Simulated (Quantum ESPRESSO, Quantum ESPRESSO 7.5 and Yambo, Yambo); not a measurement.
# Quasiparticle gap of SrHfN2 (R-3m) in Yambo

Aim: the G0W0 gap of SrHfN2 (R-3m) on LDA, step by step.

Main program and level: Quantum ESPRESSO 7.5 and Yambo 5.3.0; LDA and many-body steps on it, plane waves.

This is a report of a sequence of runs, with most program output left out.

## Step 1: The structure

It takes space group R-3m (No. 166, trigonal). Conventional cell: a = 3.357 Å, b = 3.357 Å, c = 17.766 Å, α = 90.00°, β = 90.00°, γ = 120.00°. Nearest to Sr lie 6 N at 2.64 Å. Hf has 6 N at 2.26 Å nearest. N has 3 Hf at 2.26 Å and 3 Sr at 2.64 Å nearest. Farther neighbours and most contacts between anions are not listed.

Structure file:

```cif
data_structure
_symmetry_space_group_name_H-M 'R-3m:H'
_symmetry_Int_Tables_number 166
_cell_length_a 3.3567
_cell_length_b 3.3567
_cell_length_c 17.7661
_cell_angle_alpha 90.000
_cell_angle_beta 90.000
_cell_angle_gamma 120.000
_cell_volume 173.36
loop_
_atom_site_label
_atom_site_type_symbol
_atom_site_symmetry_multiplicity
_atom_site_Wyckoff_symbol
_atom_site_fract_x
_atom_site_fract_y
_atom_site_fract_z
_atom_site_occupancy
Sr1 Sr 3 a 0.00000 0.00000 0.00000 1
Hf1 Hf 3 b 0.66667 0.33333 0.83333 1
N1 N 6 c 0.33333 0.66667 0.89930 1
```

The cell and positions are those that the Materials Project relaxed with its own functionals (PBE, PBE+U or r2SCAN), kept fixed. Spin-orbit coupling is left out unless a step names it.

## Step 2: Ground state

This step: Quantum ESPRESSO 7.5; DFT, LDA, plane waves, norm-conserving pseudopotentials.

The ground-state density comes first.

pw.in reads:

```
&control
  calculation = 'scf'
  prefix = 'x'
  outdir = 'o'
  pseudo_dir = 'pseudo'
/
&system
  ibrav = 0
  nat = 4
  ntyp = 3
  ecutwfc = 72.0
  nbnd = 22
  force_symmorphic = .true.
/
&electrons
  conv_thr = 1e-10
  electron_maxstep = 80
  mixing_beta = 0.5
/
ATOMIC_SPECIES
  Sr 87.62 Sr.upf
  Hf 178.49 Hf.upf
  N 14.007 N.upf
CELL_PARAMETERS angstrom
  1.6783631056 0.9690033908 5.9220280018
  -1.6783631056 0.9690033908 5.9220280018
  -0.0000000000 -1.9380067816 5.9220280018
ATOMIC_POSITIONS crystal
  Sr 0.0000000000 0.0000000000 0.0000000000
  Hf 0.5000000000 0.5000000000 0.5000000000
  N 0.2326320000 0.2326320000 0.2326320000
  N 0.7673680000 0.7673680000 0.7673680000
K_POINTS automatic
  8 8 8 0 0 0
```

On the command line:

```
$ OMP_NUM_THREADS=1 mpirun -n 4 pw.x -nk 4 -in pw.in > pw.out
```

Wall time 52 s (4 MPI ranks of Arm Neoverse V2, shared host); peak memory 0.39 GiB.

This step gave:

```yaml
total_energy: -3038.9298 eV
gap: 0.2367 eV
k_of_the_valence_top: 0, 0, 0
k_of_the_conduction_bottom: 0, -0.5, -0.5
least_direct_gap: 0.8033 eV
```

The gap is indirect, with the least direct gap 0.57 eV higher.

## Step 3: Bands along the symmetry lines

The cheap functional maps the bands first; the places of the edges decide which points the dearer methods must see.

pw.in reads:

```
&control
  calculation = 'bands'
  prefix = 'x'
  outdir = 'o'
  pseudo_dir = 'pseudo'
/
&system
  ibrav = 0
  nat = 4
  ntyp = 3
  ecutwfc = 72.0
  nbnd = 22
  force_symmorphic = .true.
/
&electrons
  conv_thr = 1e-9
  electron_maxstep = 80
  diago_full_acc = .true.
  diago_thr_init = 5e-6
/
ATOMIC_SPECIES
  Sr 87.62 Sr.upf
  Hf 178.49 Hf.upf
  N 14.007 N.upf
CELL_PARAMETERS angstrom
  1.6783631056 0.9690033908 5.9220280018
  -1.6783631056 0.9690033908 5.9220280018
  -0.0000000000 -1.9380067816 5.9220280018
ATOMIC_POSITIONS crystal
  Sr 0.0000000000 0.0000000000 0.0000000000
  Hf 0.5000000000 0.5000000000 0.5000000000
  N 0.2326320000 0.2326320000 0.2326320000
  N 0.7673680000 0.7673680000 0.7673680000
K_POINTS crystal
  59
  0.00000000 0.00000000 0.00000000 1
  0.06250000 0.06250000 0.06250000 1
  0.12500000 0.12500000 0.12500000 1
  0.18750000 0.18750000 0.18750000 1
  0.25000000 0.25000000 0.25000000 1
  0.31250000 0.31250000 0.31250000 1
  0.37500000 0.37500000 0.37500000 1
  0.43750000 0.43750000 0.43750000 1
  0.50000000 0.50000000 0.50000000 1
  0.53943552 0.46056448 0.50000000 1
  0.57887104 0.42112896 0.50000000 1
  0.61830656 0.38169344 0.50000000 1
  0.65774208 0.34225793 0.50000000 1
  0.69717759 0.30282241 0.50000000 1
  0.73661311 0.26338689 0.50000000 1
  0.77604863 0.22395137 0.50000000 1
  0.81548415 0.18451585 0.50000000 1
  0.50000000 -0.18451585 0.18451585 1
  0.50000000 -0.16145137 0.16145137 1
  0.50000000 -0.13838689 0.13838689 1
  0.50000000 -0.11532241 0.11532241 1
  0.50000000 -0.09225793 0.09225793 1
  0.50000000 -0.06919344 0.06919344 1
  0.50000000 -0.04612896 0.04612896 1
  0.50000000 -0.02306448 0.02306448 1
  0.50000000 0.00000000 0.00000000 1
  0.43750000 0.00000000 0.00000000 1
  0.37500000 0.00000000 0.00000000 1
  0.31250000 0.00000000 0.00000000 1
  0.25000000 0.00000000 0.00000000 1
  0.18750000 0.00000000 0.00000000 1
  0.12500000 0.00000000 0.00000000 1
  0.06250000 0.00000000 0.00000000 1
  0.00000000 0.00000000 0.00000000 1
  0.04278224 -0.04278224 0.00000000 1
  0.08556448 -0.08556448 0.00000000 1
  0.12834672 -0.12834672 0.00000000 1
  0.17112896 -0.17112896 0.00000000 1
  0.21391121 -0.21391121 0.00000000 1
  0.25669345 -0.25669345 0.00000000 1
  0.29947569 -0.29947569 0.00000000 1
  0.34225793 -0.34225793 0.00000000 1
  0.65774207 0.00000000 0.34225793 1
  0.63802431 0.00000000 0.36197569 1
  0.61830655 0.00000000 0.38169345 1
  0.59858879 0.00000000 0.40141121 1
  0.57887103 0.00000000 0.42112896 1
  0.55915328 0.00000000 0.44084672 1
  0.53943552 0.00000000 0.46056448 1
  0.51971776 0.00000000 0.48028224 1
  0.50000000 0.00000000 0.50000000 1
  0.43750000 0.00000000 0.43750000 1
  0.37500000 0.00000000 0.37500000 1
  0.31250000 0.00000000 0.31250000 1
  0.25000000 0.00000000 0.25000000 1
  0.18750000 0.00000000 0.18750000 1
  0.12500000 0.00000000 0.12500000 1
  0.06250000 0.00000000 0.06250000 1
  0.00000000 0.00000000 0.00000000 1
```

Wall time 14 s (4 MPI ranks); peak memory 0.28 GiB; 57 s of CPU time.

This step gave:

```
gap                        : 0.2367 eV
k of the valence top       : 0, 0, 0
k of the conduction bottom : 0.5, 0, 0.5
least direct gap           : 0.8033 eV
```

The gap is 0.237 eV, as in the run before at this level.

Electronic bands along the path, in eV, zero at the top of the highest filled band:

| point | band 13 | band 14 | band 15 | band 16 | band 17 | band 18 | band 19 | band 20 |
| --- | --- | --- | --- | --- | --- | --- | --- | --- |
| Γ | -2.89 | -0.20 | 0.00 | 0.00 | 2.27 | 2.96 | 2.96 | 3.52 |
| halfway | -2.82 | -1.06 | -0.23 | -0.23 | 2.65 | 3.13 | 3.13 | 3.63 |
| T | -2.73 | -2.02 | -0.45 | -0.45 | 2.96 | 3.32 | 3.32 | 3.45 |
| halfway | -2.33 | -1.89 | -1.40 | -0.62 | 2.26 | 2.52 | 5.02 | 5.19 |
| H2 | -2.78 | -1.89 | -1.80 | -1.46 | 2.67 | 4.06 | 4.73 | 5.49 |
| jump to H0 | -2.78 | -1.89 | -1.80 | -1.46 | 2.67 | 4.06 | 4.73 | 5.49 |
| halfway | -2.34 | -2.14 | -1.70 | -1.37 | 3.01 | 3.33 | 4.53 | 5.01 |
| L | -2.24 | -1.86 | -1.84 | -1.18 | 2.23 | 2.33 | 5.11 | 5.58 |
| halfway | -2.44 | -2.36 | -0.90 | -0.70 | 2.22 | 3.51 | 4.50 | 4.56 |
| Γ | -2.89 | -0.20 | 0.00 | 0.00 | 2.27 | 2.96 | 2.96 | 3.52 |
| halfway | -2.85 | -2.07 | -1.62 | -0.83 | 3.44 | 3.51 | 3.99 | 4.20 |
| S0 | -2.77 | -1.87 | -1.86 | -1.41 | 2.74 | 4.30 | 4.46 | 5.40 |
| jump to S2 | -2.77 | -1.87 | -1.86 | -1.41 | 2.74 | 4.30 | 4.46 | 5.40 |
| halfway | -2.67 | -1.81 | -1.65 | -1.04 | 1.30 | 4.75 | 4.98 | 5.50 |
| F | -2.59 | -2.04 | -0.70 | -0.57 | 0.24 | 4.81 | 5.30 | 5.47 |
| halfway | -2.43 | -2.35 | -1.07 | -1.05 | 2.30 | 3.68 | 3.98 | 4.33 |
| Γ | -2.89 | -0.20 | 0.00 | 0.00 | 2.27 | 2.96 | 2.96 | 3.52 |

## Step 4: Empty states on the mesh, 4×4×4 mesh, 76 bands

The sums over transitions need many empty states on a uniform mesh; this step solves for them.

pw.in reads:

```
&control
  calculation = 'nscf'
  prefix = 'x'
  outdir = 'o'
  pseudo_dir = 'pseudo'
/
&system
  ibrav = 0
  nat = 4
  ntyp = 3
  ecutwfc = 72.0
  nbnd = 76
  force_symmorphic = .true.
/
&electrons
  conv_thr = 1e-9
  electron_maxstep = 80
  diago_full_acc = .true.
  diago_thr_init = 5e-6
/
ATOMIC_SPECIES
  Sr 87.62 Sr.upf
  Hf 178.49 Hf.upf
  N 14.007 N.upf
CELL_PARAMETERS angstrom
  1.6783631056 0.9690033908 5.9220280018
  -1.6783631056 0.9690033908 5.9220280018
  -0.0000000000 -1.9380067816 5.9220280018
ATOMIC_POSITIONS crystal
  Sr 0.0000000000 0.0000000000 0.0000000000
  Hf 0.5000000000 0.5000000000 0.5000000000
  N 0.2326320000 0.2326320000 0.2326320000
  N 0.7673680000 0.7673680000 0.7673680000
K_POINTS automatic
  4 4 4 0 0 0
```

Run time: 13 s. Hardware: 4 MPI ranks; peak memory 0.35 GiB; 52 s of CPU time.

Numbers from this step:

- gap: 0.2367 eV
- k of the valence top: 0, 0, 0
- k of the conduction bottom: 0, -0.5, -0.5
- least direct gap: 0.8033 eV
- k points computed: 13
- lowest point of the top converged band, above the valence top: 47.76 eV

On this mesh the gap is 0.237 eV.

## Step 5: Conversion and set-up

This step: Yambo 5.3.0; conversion and set-up on LDA, plane waves, norm-conserving pseudopotentials.

The states are converted to the many-body program's format and the q mesh is built.

On the command line:

```
$ (cd o/x.save; p2y > p2y.log; mv SAVE ../..); yambo > setup.log
```

## Step 6: Screening and self-energy, 4×4×4 mesh, 76 bands, screening to 95.2 eV

G0W0 replaces the xc potential by the self-energy, built once from these orbitals. Only a window of levels is corrected, while the sums run over the empty bands that the input names.

This step: G0W0 on LDA, plane waves, norm-conserving pseudopotentials.

gw1.in reads:

```
HF_and_locXC
gw0
dyson
ppa
em1d
rim_cut
RandQpts= 1000000
RandGvec= 1 RL
EXXRLvcs= 72 Ry
VXCRLvcs= 288 Ry
Chimod= "HARTREE"
% BndsRnXp
 1 | 76 |
%
NGsBlkXp= 7 Ry
% LongDrXp
 1 | 1 | 1 |
%
% GbndRnge
 1 | 76 |
%
DysSolver= "n"
ExtendOut
PPAPntXp= 27.21138 eV
% QPkrange
 1 | 13 | 9 | 22 |
%
```

On the command line:

```
$ OMP_NUM_THREADS=1 mpirun -n 4 yambo -F gw1.in -J gw1 -C gw1 > gw1.log
```

This step gave:

| Item | Value |
| --- | --- |
| G0W0 gap on the mesh | 0.8007 eV |
| starting gap on the mesh | 0.2367 eV |
| k of the valence top | 0, 0, 0 |
| k of the conduction bottom | 0, -0.5, -0.5 |
| least direct G0W0 gap on the computed points | 1.442 eV |
| Z at the valence top | 0.7814 |
| Z at the conduction bottom | 0.8239 |

The gap on the mesh goes from 0.24 eV to 0.80 eV, a correction of +0.56 eV.

Limits: finite bands, cutoff and mesh; model gap, bands may invert with spin-orbit coupling; no spin-orbit coupling. v1 is the top filled band, c1 the lowest empty one. The levels before and after the correction (eV, zero at the valence-band top of each column):

|  | conduction bottom | valence top |
| --- | --- | --- |
| Kohn-Sham | 0.24 | 0.00 |
| G0W0 | 0.80 | 0.00 |

|  | level | energy (eV) |
| --- | --- | --- |
| Kohn-Sham | Γ v3 | -0.200 |
| Kohn-Sham | Γ v2-v1 | 0.000 |
| Kohn-Sham | Γ c1 | 2.269 |
| Kohn-Sham | Γ c2-c3 | 2.960 |
| Kohn-Sham | (0 -0.5 -0.5) v3 | -2.036 |
| Kohn-Sham | (0 -0.5 -0.5) v2 | -0.697 |
| Kohn-Sham | (0 -0.5 -0.5) v1 | -0.567 |
| Kohn-Sham | (0 -0.5 -0.5) c1 | 0.237 |
| Kohn-Sham | (0 -0.5 -0.5) c2 | 4.810 |
| Kohn-Sham | (0 -0.5 -0.5) c3 | 5.299 |
| G0W0 | Γ v3 | -0.213 |
| G0W0 | Γ v2-v1 | 0.000 |
| G0W0 | Γ c1 | 2.974 |
| G0W0 | Γ c2-c3 | 3.976 |
| G0W0 | (0 -0.5 -0.5) v3 | -2.379 |
| G0W0 | (0 -0.5 -0.5) v2 | -0.812 |
| G0W0 | (0 -0.5 -0.5) v1 | -0.641 |
| G0W0 | (0 -0.5 -0.5) c1 | 0.801 |
| G0W0 | (0 -0.5 -0.5) c2 | 5.913 |
| G0W0 | (0 -0.5 -0.5) c3 | 6.485 |

## Step 7: Where the time went

Times are wall times on the hardware named with each run, good to a factor of about two.

| step | time | memory (GiB) |
| --- | --- | --- |
| ground state | 52 s | 0.39 |
| bands along the symmetry lines | 14 s | 0.28 |
| empty states on the mesh | 13 s | 0.35 |

## Step 8: Summary of results

| Item | Value |
| --- | --- |
| LDA gap | 0.24 eV, indirect |
| G0W0 gap on the mesh | 0.80 eV |
| GW settings | 4×4×4 mesh, 76 bands, screening to 95.2 eV, Godby-Needs plasmon pole |
| known limits | not at the basis limit; no spin-orbit coupling |

**Reading.** G0W0 moves the gap on the mesh from 0.24 eV to 0.80 eV (+0.56 eV), with Z of 0.78 and 0.82 at the edges. The dearest step here is «screening and self-energy». Bands and cutoff are finite, so the gap is not at the basis limit. The miss can reach some tenths of an eV and take either sign; the mesh is an error of its own. The many-body steps are scalar-relativistic: spin-orbit coupling is not in them.

[Paths, hosts, dates, memory and timing lines, banners, echoed tables and standing remarks are left out of the program output.]

[Logs are printed without paths, hosts, clocks, repeated set-up lines and the standing remarks that a program may print on its own settings, such as how far it seeks lower states.]

[Runs of the session that timed out or met a known fault of the program may be left out.]

[Hosts, paths, dates, database ids (printed as entryN), source tags and the programs' standing remarks are cut or masked in the printed files.]
